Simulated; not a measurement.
# P_B in BP (F-43m), charge −1, part 2 of 2

How does the lattice of BP (F-43m) respond to P_B at charge −1, and which states lie at the filling edge? The model is a cell of 54 host atoms with 1 B taken out and 1 P put in.

Plane-wave PAW DFT, r2SCAN; relaxation and single points of a defect supercell at fixed charge in a uniform background.

So far: The structure; Relaxing the atoms, r2SCAN.

## (3) Single point

Level of this step: plane-wave PAW DFT, r2SCAN; single point of a charged defect supercell on the structure relaxed with r2SCAN.

This run also reports how far each state near the gap is spread, and the spin density at the nuclei.

Input file qm1_M1.point/input.yaml:

```yaml
crystal:
  checkpoint: "../qm1_M1.relax.run"
  host: checkpoint
total_charge: -1
basis:
  ecutwfc: 500
  xc_grid: 2
hamiltonian:
  xc: r2scan
kpoints:
  mp_grid: { grid: [2, 2, 2], shift: [0.5, 0.5, 0.5] }
magnetization:
  spin_polarized: true
  initial_magnetization: 1
  spin_locking: { lock_magnetization: hard }
scf:
  occupations: { method: fixed }
  max_iter: 60
output:
  forces: true
  eigenvalues: true
  charged_corrections:
    epsilon: 9.31
    static_epsilon: 9.42
    defect_position: [0.666667, 0.333333, 0.666667]
  eigenstates: { localisation: true }
  populations: true
  efg: {}
  band_densities: [{ bands: [v1, v1] }, { bands: [c1, c1] }]
  write_density: true
  write_potential: true
  volumetric_format: npy
checkpoint:
  read: "../qm1_M1.relax.run"
  write: "../qm1_M1.point.run"
  compress: false
  write_wavefunctions: false
  write_every: 100000
```

The run is started by

```
$ dft run input.yaml --threads 4 --pin off --max-ram 7536MiB --backend cpu --events-out ev --progress --plain --runs-dir out
```

Numbers of over 12 decimals in the logs are rounded to 6 here.

The log of the run:

```text
[...]
crystal.checkpoint: the structure is that of <dir>, a `relax` run, at its step 10: its result, under r2scan at a charge of -1 e; 54 atoms read, 0 with a starting moment; crystal.structure_sha256 for this input is
[...]
Crystal: 54 atoms, lattice volume = 630.197 Å³
Basis set: ecut = 500 eV, 16049 PW (Γ), exchange–correlation on 144×144×144 points (8 copies of the dense FFT grid, shifted against one another)
Bands: 164, of which v1, the nominal top of the filled ones, is band 110 counted from 1 (109 counted from 0)
Symmetry: 1 space group operations
[...]
k-points: 4 of 8 (time reversal used)
[...]
Stability of the state it starts from, as read at its close in the collinear treatment: not read, because the mixer in use, unlike msr1, does not test its closes by its own steps (another_mixer); its run was given moments
Starting moments: Σ|m| = 1 μB on 54 of 54 sites; this step starts from the density that it was given
[...]
SCF iter   1: F=—  HF=-25337.918895 eV  |F-HF|=—  |Δ(HF+E_count)|=         —  Δρ=1.93e-7 (↑1.93e-7 ↓1.85e-7)  dr2=8.08e-10  dr2_τ=4.78e-12  dr2_m=5.61e-12  M=1.000 μB ∫|m|=1.076 μB  β_m=1.20  ethr=1.17e-12  ⟨swp⟩=3.5  Hψ=3078  notcnv=0
[...]
SCF iter   2: F=-25337.918895 eV  HF=-25337.918895 eV  |F-HF|=1.27e-10  |Δ(HF+E_count)|=  1.27e-10  Δρ=1.46e-7 (↑1.44e-7 ↓1.46e-7)  dr2=4.80e-10  dr2_τ=2.67e-12  dr2_m=1.07e-12  M=1.000 μB ∫|m|=1.076 μB  ethr=1.00e-12  ⟨swp⟩=7.4  Hψ=5350  notcnv=0
SCF 1 converged in 2 iterations: F = -25337.918895 eV  dr2 = 4.80e-10
[...]
this state was not tested for a lower state beside it, because the mixer in use, unlike msr1, does not test its closes by its own steps (another_mixer; see scf.mixing.algorithm and scf.lower_state_search)
SCF converged after 2 iterations
Magnetization: 1.0000 μB (110.0000 up, 109.0000 down)
Absolute magnetization: 1.0786 μB (∫|ρ↑−ρ↓|, with the PAW one-centre terms)
[...]
Per-site moments (μB) at R_I (Å): [(0.00158259, 0.809022), (0.00305298, 0.802777), (0.002244, 0.808771), [... 51 left out ...]
Free energy (F): -25337.918895 eV
[...]
Internal energy: -25337.918895 eV  (E = F + TS)
E sigma→0 (E₀):  -25337.918895 eV
Fermi energy:    11.191226 (↑ 11.340931, ↓ 10.845109) eV
[...]
--- Forces (eV/Å), atoms counted from 1 ---
  atom   1  B      0.00033318     0.00022429     0.00003617
  atom   2  P      0.00053796    -0.00045937    -0.00008320
  [... 19 atoms left out ...]
  atom  22  P      0.00139473     0.00060339     0.00214202
  [... 1 atom left out ...]
  atom  24  P     -0.00121983    -0.00157320     0.00037724
  atom  25  B     -0.00033848     0.00093146    -0.00009260
  [... 2 atoms left out ...]
  atom  28  P      0.00053483    -0.00432070     0.00026433
  atom  29  B     -0.00052781    -0.00094447    -0.00019561
  [... 10 atoms left out ...]
  atom  40  P     -0.00266667    -0.00029863    -0.00001817
  atom  41  B     -0.00062576     0.00003980    -0.00048790
  [... 1 atom left out ...]
  atom  43  B      0.00045583     0.00008833     0.00015742
  [... 1 atom left out ...]
  atom  45  B     -0.00033367    -0.00082664    -0.00085755
  [... 1 atom left out ...]
  atom  47  P      0.00219448     0.00411000    -0.00140271
  [... 7 atoms left out ...]
  max |Σ_I F_I| component: 4.06e-4 eV/Å
--- PAW observables at the nuclei: V_zz in 10²¹ V/m², potentials from the cell's mean, atoms counted from 1 ---
  [... 42 lines on atoms farther from the defect left out ...]
  atom  22  P  V_zz =    +5.201105   η = 0.0056   by run symmetry: allowed
            electrostatic potential = -1495.263685 V   contact ρ = 15992.372001 e/Å³   contact ρ_s (e/Å³): all electrons +1.457809, valence +1.311654
  [... 2 lines on atoms farther from the defect left out ...]
  atom  24  P  V_zz =    +5.916165   η = 0.0611   by run symmetry: allowed
[...]
atom  25  B  V_zz =    +0.159239   η = 0.5425   by run symmetry: allowed
[...]
atom  28  P  V_zz =    +6.055932   η = 0.0585   by run symmetry: allowed
[...]
atom  29  B  V_zz =    +0.127623   η = 0.0939   by run symmetry: allowed
[...]
atom  40  P  V_zz =    +6.053210   η = 0.0586   by run symmetry: allowed
[...]
atom  41  B  V_zz =    +0.127559   η = 0.0882   by run symmetry: allowed
[...]
atom  43  B  V_zz =    +0.197566   η = 0.5478   by run symmetry: allowed
[...]
atom  45  B  V_zz =    +0.126015   η = 0.2477   by run symmetry: allowed
[...]
atom  47  P  V_zz =    -1.290957   η = 0.5104   by run symmetry: allowed
[...]
--- Charged-cell corrections in eV (Makov–Payne, q = -1.000 e, ε = 9.310 of the electrons, 9.420 with the ions) ---
[...]
E_corr1          = +0.260527  (monopole, q²α_M/2εL)
  F Makov-Payne    = n/a  (the rows are of the electrons' constant alone; dft place-levels tells what screens the charge)
[...]
--- Band table (eV; the first three rows and the last of 8) ---
[...]
[... further k-points left out ...]
--- Löwdin populations: 54 sites ---
  site symbol       q [e]    m [muB]
     0      B      3.7134     0.0052
     1      P      4.2458     0.0084
  [... 19 atoms left out ...]
    21      P      4.3768     0.1787
  [... 1 atom left out ...]
    23      P      4.3312     0.0410
    24      B      3.7272     0.0080
  [... 2 atoms left out ...]
    27      P      4.3110     0.0248
    28      B      3.7238     0.0000
  [... 10 atoms left out ...]
    39      P      4.3115     0.0253
    40      B      3.7238    -0.0000
  [... 1 atom left out ...]
    42      B      3.7283     0.0123
  [... 1 atom left out ...]
    44      B      3.7238     0.0007
  [... 1 atom left out ...]
    46      P      4.8439     0.2265
  [... 7 atoms left out ...]
  spilling = 0.010653 (of n_electrons = 219.000000)
--- Band densities, each state counted as filled ---
  window                                       electrons  max residual (eV)  cut levels
  bands: [v1, v1]                    1.000000 + 1.000000             6.3e-6           0
  bands: [c1, c1]                    1.000000 + 1.000000             9.4e-6           0
```

The job ended after 68 s (4 threads of Arm Neoverse V1, shared host; peak memory 3 GiB).

States next to the filling edge at the first k-point, on the run's own zero (eigenstates.tsv). The participation number counts the atoms that a state is spread over, of 54; bands count from 0.

| spin | band | energy (eV) | occupation | participation | largest share on | share |
| --- | --- | --- | --- | --- | --- | --- |
| down | 103 | 8.143 | 1.00 | 53.0 | B33 | 0.02 |
| down | 104 | 8.149 | 1.00 | 53.2 | B19 | 0.02 |
| down | 105 | 8.339 | 1.00 | 52.9 | B21 | 0.02 |
| down | 106 | 9.083 | 1.00 | 52.6 | B15 | 0.02 |
| down | 107 | 9.090 | 1.00 | 52.8 | B23 | 0.02 |
| down | 108 | 10.716 | 1.00 | 28.7 | P47 | 0.09 |
| down | 109 | 11.041 | 0.00 | 40.0 | P47 | 0.08 |
| down | 110 | 11.059 | 0.00 | 42.2 | P47 | 0.07 |
| down | 111 | 11.242 | 0.00 | 32.1 | P47 | 0.10 |
| down | 112 | 11.401 | 0.00 | 44.8 | P24 | 0.05 |
| down | 113 | 11.403 | 0.00 | 44.8 | P28 | 0.04 |
| up | 104 | 8.127 | 1.00 | 53.1 | B19 | 0.02 |
| up | 105 | 8.318 | 1.00 | 52.6 | B21 | 0.03 |
| up | 106 | 9.069 | 1.00 | 52.6 | B15 | 0.02 |
| up | 107 | 9.070 | 1.00 | 52.7 | B23 | 0.02 |
| up | 108 | 10.600 | 1.00 | 26.4 | P47 | 0.09 |
| up | 109 | 10.931 | 1.00 | 32.5 | P47 | 0.10 |
| up | 110 | 11.014 | 0.00 | 38.7 | P47 | 0.09 |
| up | 111 | 11.047 | 0.00 | 21.4 | P47 | 0.14 |
| up | 112 | 11.355 | 0.00 | 45.3 | P24 | 0.05 |
| up | 113 | 11.375 | 0.00 | 44.6 | P28 | 0.04 |
| up | 114 | 11.594 | 0.00 | 48.7 | P14 | 0.04 |

Löwdin populations of the atoms near the centre, and their excess over far atoms of the same element, which can also hold differences between inequivalent host sites (the log counts sites from 0):

| atom | distance from the centre (Å) | electrons | excess |
| --- | --- | --- | --- |
| P47 | 0.08 | 4.844 | 0.593 |
| P28 | 2.17 | 4.311 | 0.060 |
| P22 | 2.17 | 4.377 | 0.126 |
| P24 | 2.18 | 4.331 | 0.080 |
| P40 | 2.18 | 4.311 | 0.061 |
| B29 | 3.23 | 3.724 | 0.014 |
| B45 | 3.23 | 3.724 | 0.014 |
| B41 | 3.23 | 3.724 | 0.014 |

The largest moments in the atoms' spheres: P47 0.09, P22 0.06, P24 0.02, P40 0.01, P28 0.01, P34 0.01 μB.

Isotropic hyperfine couplings from the contact spin densities (Fermi contact term with core polarisation, no dipolar part), the largest:

| atom | isotope | distance from the centre (Å) | contact spin density (e/Å³) | A (MHz) |
| --- | --- | --- | --- | --- |
| P47 | 31P | 0.08 | 2.03 | 544.0 |
| P22 | 31P | 2.17 | 1.46 | 391.2 |
| P24 | 31P | 2.18 | 0.712 | 191.1 |
| P40 | 31P | 2.18 | 0.367 | 98.6 |
| P28 | 31P | 2.17 | 0.360 | 96.5 |
| P4 | 31P | 4.93 | 0.229 | 61.3 |
| P34 | 31P | 4.94 | 0.228 | 61.1 |
| P16 | 31P | 4.94 | 0.211 | 56.7 |
| P20 | 31P | 4.94 | 0.211 | 56.5 |
| P10 | 31P | 3.76 | 0.205 | 55.1 |

Spin density in the ac plane at fractional y = 0.333, through the centre, with atoms of B and P within 0.45 Å of it.

Ten even steps from '0' (-0.005 e/Å³) to '9' (0.056 e/Å³), each cell a mean:
```
110001000000001100000000000
111011110000111111110001100
011001211000112222111001110
000000111100111112221100110
000000011100111101332110000
000010000000012321464211000
000011100001112562487421100
111111111001111253245432100
111111211000232114432122100
111112211000145402796201110
111111211000014641367411111
111111110011101453123321111
111100110011110122111111100
111100010001111001111110000
111110001100111000000000000
111110000110000000000010000
011000000011000111100011100
000001000001111111110011110
000111100000011111110001110
000111110010001111111000110
000011110011111111111000000
000001110011111111100000000
000000110001111111110000110
000000000000011101110000000
```
Columns run along a (9.6 Å), rows up along c (9.6 Å). Atoms in or near the plane, at fractional coordinates: B at (0.00, 0.00), B at (0.00, 0.33), B at (0.00, 0.67), B at (0.33, 0.00), B at (0.33, 0.33), B at (0.33, 0.67), B at (0.67, 0.00), B at (0.67, 0.33), P at (0.67, 0.67).

Electrostatic potential energy in the ac plane at fractional y = 0.333, through the centre, with atoms of B and P within 0.45 Å of it. With pseudopotentials it is smooth inside the atoms' cores, unlike the true potential.

Ten even steps from '_' (-51 eV) to '@' (12 eV), each cell a mean:
```
__::##%%%%%%%%##==..::##%%####%%%%==..::##%%%%%%%%%%==
****%%%%##++++##%%****%%%%##++**%%%%##**%%%%##++**##%%
@@@@@@@@%%++==**%%@@@@@@@@%%**++##%%@@@@@@@@##++==**%%
@@@@@@@@@@##****%%@@@@@@@@@@%%##%%%%@@@@@@@@@@##****%%
@@@@@@@@@@@@%%%%%%@@@@@@@@@@@@%%%%%%@@@@@@@@@@@@%%%%%%
%%@@@@@@@@@@@@%%%%%%@@@@@@@@@@%%**++##%%@@@@@@@@@@%%%%
==%%@@@@@@@@%%++--==%%@@@@@@@@##--__..++%%@@@@@@%%**--
__--%%@@@@@@%%++____==%%@@@@@@%%--______++%%@@@@@@**..
..::**%%%%%%%%##==..::##%%%%%%%%##::____--%%%%%%%%%%==
****##%%##++++##%%****%%%%##**##%%##==--++%%%%######%%
@@@@@@@@%%++==**%%@@@@@@%%##++++##%%%%%%%%%%%%##++**##
@@@@@@@@@@##****%%@@@@@@@@%%##**##%%@@@@@@@@@@%%##**##
@@@@@@@@@@@@%%%%%%@@@@@@@@@@%%%%%%%%@@@@@@@@@@@@%%%%%%
%%@@@@@@@@@@@@%%%%%%@@@@@@@@@@@@%%%%@@@@@@@@@@@@@@%%%%
++%%@@@@@@@@%%++--==%%@@@@@@@@%%**--++%%@@@@@@@@%%**--
__==%%@@@@@@%%++____--%%@@@@@@@@++____==%%@@@@@@%%**__
__::**%%%%%%%%##==..::##%%%%##%%##--__::##%%%%%%%%%%==
**++##%%##++++##%%****%%%%##++++##%%**++##%%##++++##%%
@@@@@@@@%%++==**%%@@@@@@@@##++==**%%@@@@@@@@##++==**%%
@@@@@@@@@@##****%%@@@@@@@@@@##****%%@@@@@@@@@@##****%%
@@@@@@@@@@@@%%%%%%@@@@@@@@@@@@%%%%%%@@@@@@@@@@@@%%%%%%
@@@@@@@@@@@@@@%%%%%%@@@@@@@@@@@@%%%%%%@@@@@@@@@@@@%%%%
++%%@@@@@@@@%%++::==%%@@@@@@@@%%++::==%%@@@@@@@@%%++--
__==%%@@@@@@%%++____==%%@@@@@@%%++____--%%@@@@@@%%++__
```
Columns run along a (9.6 Å; values clipped at the 3rd and 97th percentile), rows up along c (9.6 Å). Atoms in or near the plane, at fractional coordinates: B at (0.00, 0.00), B at (0.00, 0.33), B at (0.00, 0.67), B at (0.33, 0.00), B at (0.33, 0.33), B at (0.33, 0.67), B at (0.67, 0.00), B at (0.67, 0.33), P at (0.67, 0.67).

Valence density in the ac plane at fractional y = 0.333, through the centre, with atoms of B and P within 0.45 Å of it. It is the smooth field of the valence electrons, not physical close to the nuclei.

Ten even steps from '0' (0.07 e/Å³) to '9' (0.78 e/Å³), each cell a mean:
```
689766799689866799689765689
777887788767787787667887788
433567676433456665333477676
211136775310124664210136775
310013786310013686310013686
520002588520002599731001488
742102488741002586674101479
476323586575322583158422476
689766799688654588349854589
777887788778876678879976788
533567776434577665445566677
321136775311246764211135676
410013686310014785200012587
520001588520002588410001478
852101478742112489742001479
576323576575323586575323576
689765789689765799689765689
778887788777887798778887788
433577776433567676433577676
311136875311136775311136775
310013786310013686310013686
520002588520002588520002588
742001489752112489852001479
475323576486434586476323576
```
Columns run along a (9.6 Å), rows up along c (9.6 Å). Atoms in or near the plane, at fractional coordinates: B at (0.00, 0.00), B at (0.00, 0.33), B at (0.00, 0.67), B at (0.33, 0.00), B at (0.33, 0.33), B at (0.33, 0.67), B at (0.67, 0.00), B at (0.67, 0.33), P at (0.67, 0.67).

From the caveats of place-levels on the r2SCAN run of this state at a 2×2×2 shifted mesh, each cut to its opening words:

- charge −1 (1 μB): it parts from the run at its places by a charge that spreads by about 1.6 Å along one vector (1.4 Å or more is wide), by its potential at epsilon 9.31, taken [...]
- charge −1 (1 μB): a band-filling correction moves a carrier to the host's band edge, which changes its energy by -0.550 eV
- charge −1 (1 μB): filled levels lie above empty ones at the fixed electron count
- charge −1 (1 μB): flagged: stability check not made

## (4) What came out

```json
{
 "charge": "−1",
 "total moment": "1.00 μB, locked in the input",
 "energy gained in the first finished relaxation of this state as set up": "3.63 eV, from the randomly displaced start",
 "largest displacement from the ideal sites": "0.21 Å",
 "neighbours of P47": "P 2.14, P 2.14, P 2.17, P 2.26, B 3.16, B 3.16, B 3.18, B 3.22, B 3.22 Å",
 "move of P47 off its site": "0.08 Å",
 "states at the filling edge": "highest filled above lowest empty"
}
```

What this shows: At charge −1 the cell relaxes by 3.63 eV from its start (a figure that depends in part on that start) in its first finished relaxation; after the last one (r2SCAN) atoms stand up to 0.21 Å from the ideal sites. place-levels (r2SCAN) holds charge −1 at 1 μB, and puts (0/−1) at 1.50 eV (with band filling) (no change of the lowest state) and (−1/−2) at 1.46 eV (with band filling) (no change of the lowest state) above the valence top, with a gap of 1.41 eV. The energy fell by 3.630 eV from the randomly displaced start; against the sites as typed, P24 ends farthest off, by 0.21 Å, once the mean shift is taken out. Against a neutral run at the same places, place-levels reads the difference in charge as wide (1.57 Å where it is widest against the cell, wide from 1.36 Å); the carrier so read can be that of either run. Under r2SCAN at a 2×2×2 shifted mesh, the highest filled level lies above the lowest empty one, over k-points or spin channels, which fixed occupations don't describe. Under r2SCAN at a 2×2×2 shifted mesh, the place-levels run that reads this state adds a band-filling term of -0.55 eV, which it does where it finds carriers beyond a band edge of the host. Under r2SCAN the spin or a carrier reads as spread out; as far as it is, those hyperfine couplings shrink as the cell grows and aren't those of a centre alone. Limits: r2SCAN makes the gap too small and tends to spread out bound carriers.

[Logs are printed without paths, hosts, clocks, repeated set-up lines and the standing remarks that a program may print on its own settings, such as how far it seeks lower states.]

[Hosts, paths, dates, database ids (printed as entryN), source tags and the programs' standing remarks are cut or masked in the printed files.]

[A defect's name tells the site on which it was built; relaxed atoms can leave that site.]

[For some hosts the program warned that the k-mesh of the response run may be too coarse for force constants and the static dielectric constant; such warnings are not shown here.]
